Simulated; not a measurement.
## GdCl3: which magnetic order is lowest

Does GdCl3 prefer parallel or opposed moments?

Main program and level: unnamed code; PBEsol with U = 6 eV on Gd f; plane-wave spin-polarised DFT, collinear, default PAW files, self-consistent single point.

Most raw output is cut from this account.

## Step 1: The starting structure

It takes space group P6_3/m (No. 176, hexagonal). Conventional cell: a = 7.363 Å, b = 7.363 Å, c = 4.105 Å, α = 90.00°, β = 90.00°, γ = 120.00°. Nearest to Gd lie 9 Cl at 2.82 to 2.91 Å. Nearest to Cl lie 3 Gd at 2.82 to 2.91 Å. Farther neighbours and most contacts between anions are not listed.

## Step 2: Start 1: ferro ++

The density is converged from the given moments; the state reached depends on that start.

All moments start parallel, the simplest order.

Input file input.yaml:

```yaml
crystal:
  lattice:
    - [7.363, 0.0, 0.0]
    - [-3.6815, 6.3765450481, 0.0]
    - [0.0, 0.0, 4.105]
  atoms:
    - { symbol: Gd, position: [0.3333333333, 0.6666666667, 0.25], spin: 7.0 }
    - { symbol: Gd, position: [0.6666666667, 0.3333333333, 0.75], spin: 7.0 }
    - { symbol: Cl, position: [0.39, 0.3027, 0.25] }
    - { symbol: Cl, position: [0.0873, 0.39, 0.75] }
    - { symbol: Cl, position: [0.6973, 0.0873, 0.25] }
    - { symbol: Cl, position: [0.61, 0.6973, 0.75] }
    - { symbol: Cl, position: [0.9127, 0.61, 0.25] }
    - { symbol: Cl, position: [0.3027, 0.9127, 0.75] }
magnetization:
  spin_polarized: true
kpoints:
  mp_grid: { grid: [4, 4, 8] }
hamiltonian:
  xc: pbesol
  hubbard: { sites: [{ species: Gd, l: f, u_eff: 6.0 }] }
scf:
  occupations: { method: fermi_dirac, width: 0.1 }
  lower_state_search: "off"
checkpoint:
  write: ground.run
  compress: false
  write_wavefunctions: false
  write_every: 100000
```

Command:

```console
$ dft run input.yaml --threads 4 --pin off --max-ram 15360MiB --backend cpu --events-out ev --progress --plain --runs-dir out
```

Run time: 18 s. Hardware: 4 threads of Arm Neoverse V1, shared host; peak memory 0.82 GiB.

Site moment by atom:

```
atom  site moment (μB)
 Gd1              6.99
 Gd2              6.99
 Cl3             -0.02
 Cl4             -0.02
 Cl5             -0.02
 Cl6             -0.02
 Cl7             -0.02
 Cl8             -0.02
```

The run ends ferromagnetic, with moments up to 6.99 μB.

## Step 3: Run 2 (antiferro q=(0,0,1/2) +−+−)

Wavevectors q are in fractions of the reciprocal vectors of the first cell as typed.

Opposed moments come next; the k mesh has the same density, so that energies compare.

The cell is doubled to 16 atoms to hold this order.

input.yaml, the sections that differ from step 2:

```yaml
crystal:
  lattice:
    - [7.363, 0.0, 0.0]
    - [-3.6815, 6.3765450481, 0.0]
    - [0.0, 0.0, 8.21]
  atoms:
    - { symbol: Gd, position: [0.3333333333, 0.6666666667, 0.125], spin: 7.0 }
    - { symbol: Gd, position: [0.3333333333, 0.6666666667, 0.625], spin: -7.0 }
    - { symbol: Gd, position: [0.6666666667, 0.3333333333, 0.375], spin: 7.0 }
    - { symbol: Gd, position: [0.6666666667, 0.3333333333, 0.875], spin: -7.0 }
    - { symbol: Cl, position: [0.39, 0.3027, 0.125] }
    - { symbol: Cl, position: [0.39, 0.3027, 0.625] }
    - { symbol: Cl, position: [0.0873, 0.39, 0.375] }
    - { symbol: Cl, position: [0.0873, 0.39, 0.875] }
    - { symbol: Cl, position: [0.6973, 0.0873, 0.125] }
    - { symbol: Cl, position: [0.6973, 0.0873, 0.625] }
    - { symbol: Cl, position: [0.61, 0.6973, 0.375] }
    - { symbol: Cl, position: [0.61, 0.6973, 0.875] }
    - { symbol: Cl, position: [0.9127, 0.61, 0.125] }
    - { symbol: Cl, position: [0.9127, 0.61, 0.625] }
    - { symbol: Cl, position: [0.3027, 0.9127, 0.375] }
    - { symbol: Cl, position: [0.3027, 0.9127, 0.875] }
kpoints:
  mp_grid: { grid: [4, 4, 4] }
# magnetization, hamiltonian, scf, checkpoint: as in step 2
```

The job ended after 27 s (4 threads; peak memory 1.8 GiB; 1.7 min of CPU time).

Site moment by atom:

```
atom  site moment (μB)
 Gd1              6.99
 Gd2             -6.99
 Gd3              6.99
 Gd4             -6.99
 Cl5             -0.01
 Cl6              0.01
 Cl7             -0.01
 Cl8              0.01
 Cl9             -0.01
Cl10              0.01
Cl11             -0.01
Cl12              0.01
Cl13             -0.01
Cl14              0.01
Cl15             -0.01
Cl16              0.01
```

The run ends antiferromagnetic, with moments up to 6.99 μB.

## Step 4: Run 3 (antiferro +−)

input.yaml, the sections that differ from step 3:

```yaml
crystal:
  lattice:
    - [7.363, 0.0, 0.0]
    - [-3.6815, 6.3765450481, 0.0]
    - [0.0, 0.0, 4.105]
  atoms:
    - { symbol: Gd, position: [0.3333333333, 0.6666666667, 0.25], spin: 7.0 }
    - { symbol: Gd, position: [0.6666666667, 0.3333333333, 0.75], spin: -7.0 }
    - { symbol: Cl, position: [0.39, 0.3027, 0.25] }
    - { symbol: Cl, position: [0.0873, 0.39, 0.75] }
    - { symbol: Cl, position: [0.6973, 0.0873, 0.25] }
    - { symbol: Cl, position: [0.61, 0.6973, 0.75] }
    - { symbol: Cl, position: [0.9127, 0.61, 0.25] }
    - { symbol: Cl, position: [0.3027, 0.9127, 0.75] }
kpoints:
  mp_grid: { grid: [4, 4, 8] }
# magnetization, hamiltonian, scf, checkpoint: as in step 3
```

It took 25 s on 4 threads; peak memory 0.77 GiB.

Site moment by atom:

```
atom  site moment (μB)
 Gd1              6.99
 Gd2             -6.99
 Cl3              0.01
 Cl4             -0.01
 Cl5              0.01
 Cl6             -0.01
 Cl7              0.01
 Cl8             -0.01
```

The run ends antiferromagnetic, with moments up to 6.99 μB, 0.240 meV an atom above the first run in free energy.

## Step 5: Order 4, typed as antiferro q=(0,1/2,0) +−+−

The cell is doubled to 16 atoms to hold this order.

input.yaml, the sections that differ from step 4:

```yaml
crystal:
  lattice:
    - [7.363, 0.0, 0.0]
    - [-7.363, 12.7530900962, 0.0]
    - [0.0, 0.0, 4.105]
  atoms:
    - { symbol: Gd, position: [0.3333333333, 0.3333333334, 0.25], spin: 7.0 }
    - { symbol: Gd, position: [0.3333333333, 0.8333333333, 0.25], spin: -7.0 }
    - { symbol: Gd, position: [0.6666666667, 0.1666666666, 0.75], spin: 7.0 }
    - { symbol: Gd, position: [0.6666666667, 0.6666666666, 0.75], spin: -7.0 }
    - { symbol: Cl, position: [0.39, 0.15135, 0.25] }
    - { symbol: Cl, position: [0.39, 0.65135, 0.25] }
    - { symbol: Cl, position: [0.0873, 0.195, 0.75] }
    - { symbol: Cl, position: [0.0873, 0.695, 0.75] }
    - { symbol: Cl, position: [0.6973, 0.04365, 0.25] }
    - { symbol: Cl, position: [0.6973, 0.54365, 0.25] }
    - { symbol: Cl, position: [0.61, 0.34865, 0.75] }
    - { symbol: Cl, position: [0.61, 0.84865, 0.75] }
    - { symbol: Cl, position: [0.9127, 0.305, 0.25] }
    - { symbol: Cl, position: [0.9127, 0.805, 0.25] }
    - { symbol: Cl, position: [0.3027, 0.45635, 0.75] }
    - { symbol: Cl, position: [0.3027, 0.95635, 0.75] }
kpoints:
  mp_grid: { grid: [4, 2, 8] }
# magnetization, hamiltonian, scf, checkpoint: as in step 4
```

The job ended after 2.4 min (4 threads; peak memory 2.9 GiB; 9.2 min of CPU time).

The run ends antiferromagnetic, with moments up to 6.99 μB, 0.0695 meV an atom above the first run in free energy.

## Step 6: Order 5, typed as antiferro q=(0,1/2,0) +−−+

This order needs a doubled cell of 16 atoms.

Changes to input.yaml since step 5:

```diff
@@ -8,4 +8,4 @@
     - { symbol: Gd, position: [0.3333333333, 0.8333333333, 0.25], spin: -7.0 }
-    - { symbol: Gd, position: [0.6666666667, 0.1666666666, 0.75], spin: 7.0 }
-    - { symbol: Gd, position: [0.6666666667, 0.6666666666, 0.75], spin: -7.0 }
+    - { symbol: Gd, position: [0.6666666667, 0.1666666666, 0.75], spin: -7.0 }
+    - { symbol: Gd, position: [0.6666666667, 0.6666666666, 0.75], spin: 7.0 }
     - { symbol: Cl, position: [0.39, 0.15135, 0.25] }
```

Elapsed: 2.7 min, on 4 threads; peak memory 2.8 GiB; 10 min of CPU time.

The run ends antiferromagnetic, with moments up to 6.99 μB, 0.150 meV an atom above the first run in free energy.

## Step 7: The states side by side

Lowest of the starts tried; no proof of the ground state. Ranking, by row:

```
               typed order        final state  order kept  energy over the lowest (meV an atom)  energy (meV a magnetic atom)  largest moment (μB)  net moment (μB a cell)  atoms
                  ferro ++      ferromagnetic         yes                                     0                             0                6.989                      14      8
antiferro q=(0,0,1/2) +-+-  antiferromagnetic         yes                                 0.046                         0.185                6.989                       0     16
antiferro q=(0,1/2,0) +-+-  antiferromagnetic         yes                                 0.069                         0.278                6.989                       0     16
antiferro q=(0,1/2,0) +--+  antiferromagnetic         yes                                  0.15                         0.598                6.989                       0     16
              antiferro +-  antiferromagnetic         yes                                  0.24                          0.96                6.988                       0      8
```

## Step 8: Check by the couplings

Couplings from a run on the lowest state (constrained moments), the nearest shells, then any above a tenth of the largest J:

```
 pair  distance (Å)  mean J (meV)  range within the shell (meV)
Gd–Gd          4.11       -0.0287                             0
Gd–Gd          4.72        0.0952                             0
Gd–Gd          7.36       -2.3e-4                             0
Gd–Gd          7.48       0.00217                             0
Gd–Gd          8.21       -5.2e-4                             0
Gd–Gd          8.43      -0.00269                             0
Gd–Gd          8.75        1.0e-5                             0
Gd–Gd         10.50       -5.0e-5                             0
```

With E = −Σ J e·e over ordered pairs, summed pair by pair out to 11.11 Å, the orders cost (meV a magnetic atom):

```
               typed order  self-consistent  from the couplings
                  ferro ++              0.0                 0.0
antiferro q=(0,0,1/2) +-+-              0.2                 0.4
antiferro q=(0,1/2,0) +-+-              0.3                 0.3
antiferro q=(0,1/2,0) +--+              0.6                 0.7
              antiferro +-              1.0                 1.2
```

## Step 9: Results

```yaml
lowest_state_found: ferromagnetic (typed ferro ++)
largest_site_moment_in_that_state: 6.99 μB
net_moment_a_cell_in_that_state: 14 μB
next_state: antiferromagnetic, 0.185 meV a magnetic atom higher
```

**Reading.** Of the runs that finished, the ferromagnetic state from the start «ferro ++» lies lowest, with moments up to 6.99 μB, 0.18 meV a magnetic atom below the next, an antiferromagnetic state. The two lowest states lie so close that the mesh, the functional or spin–orbit coupling could swap them. The moments on Gd change by no more than 1 % between the orders, so they keep their size. The couplings rank the orders otherwise than the self-consistent runs; why was not tested.

What this leaves open: Only 5 distinct end states were reached, which is no proof of the ground state: further patterns and wavevectors are not in the ranking. The cell is a database entry; whether it is the phase that this substance takes at low temperature was not checked, so the results belong to this structure alone. The program's own search for lower states was off in the run that this rests on. The 4f shell is half filled, so it carries no orbital moment to first order.

[Logs and program files are shortened in this print: banners, set-up blocks, solver, clock and traceback lines can be left out without a mark of their own.]

[Logs are printed without paths, hosts, clocks, repeated set-up lines and the standing remarks that a program may print on its own settings, such as how far it seeks lower states.]

[Hosts, paths, dates, database ids (printed as entryN), source tags and the programs' standing remarks are cut or masked in the printed files.]

[Where a cell is said to come from a database of computed structures, the database is the Materials Project.]
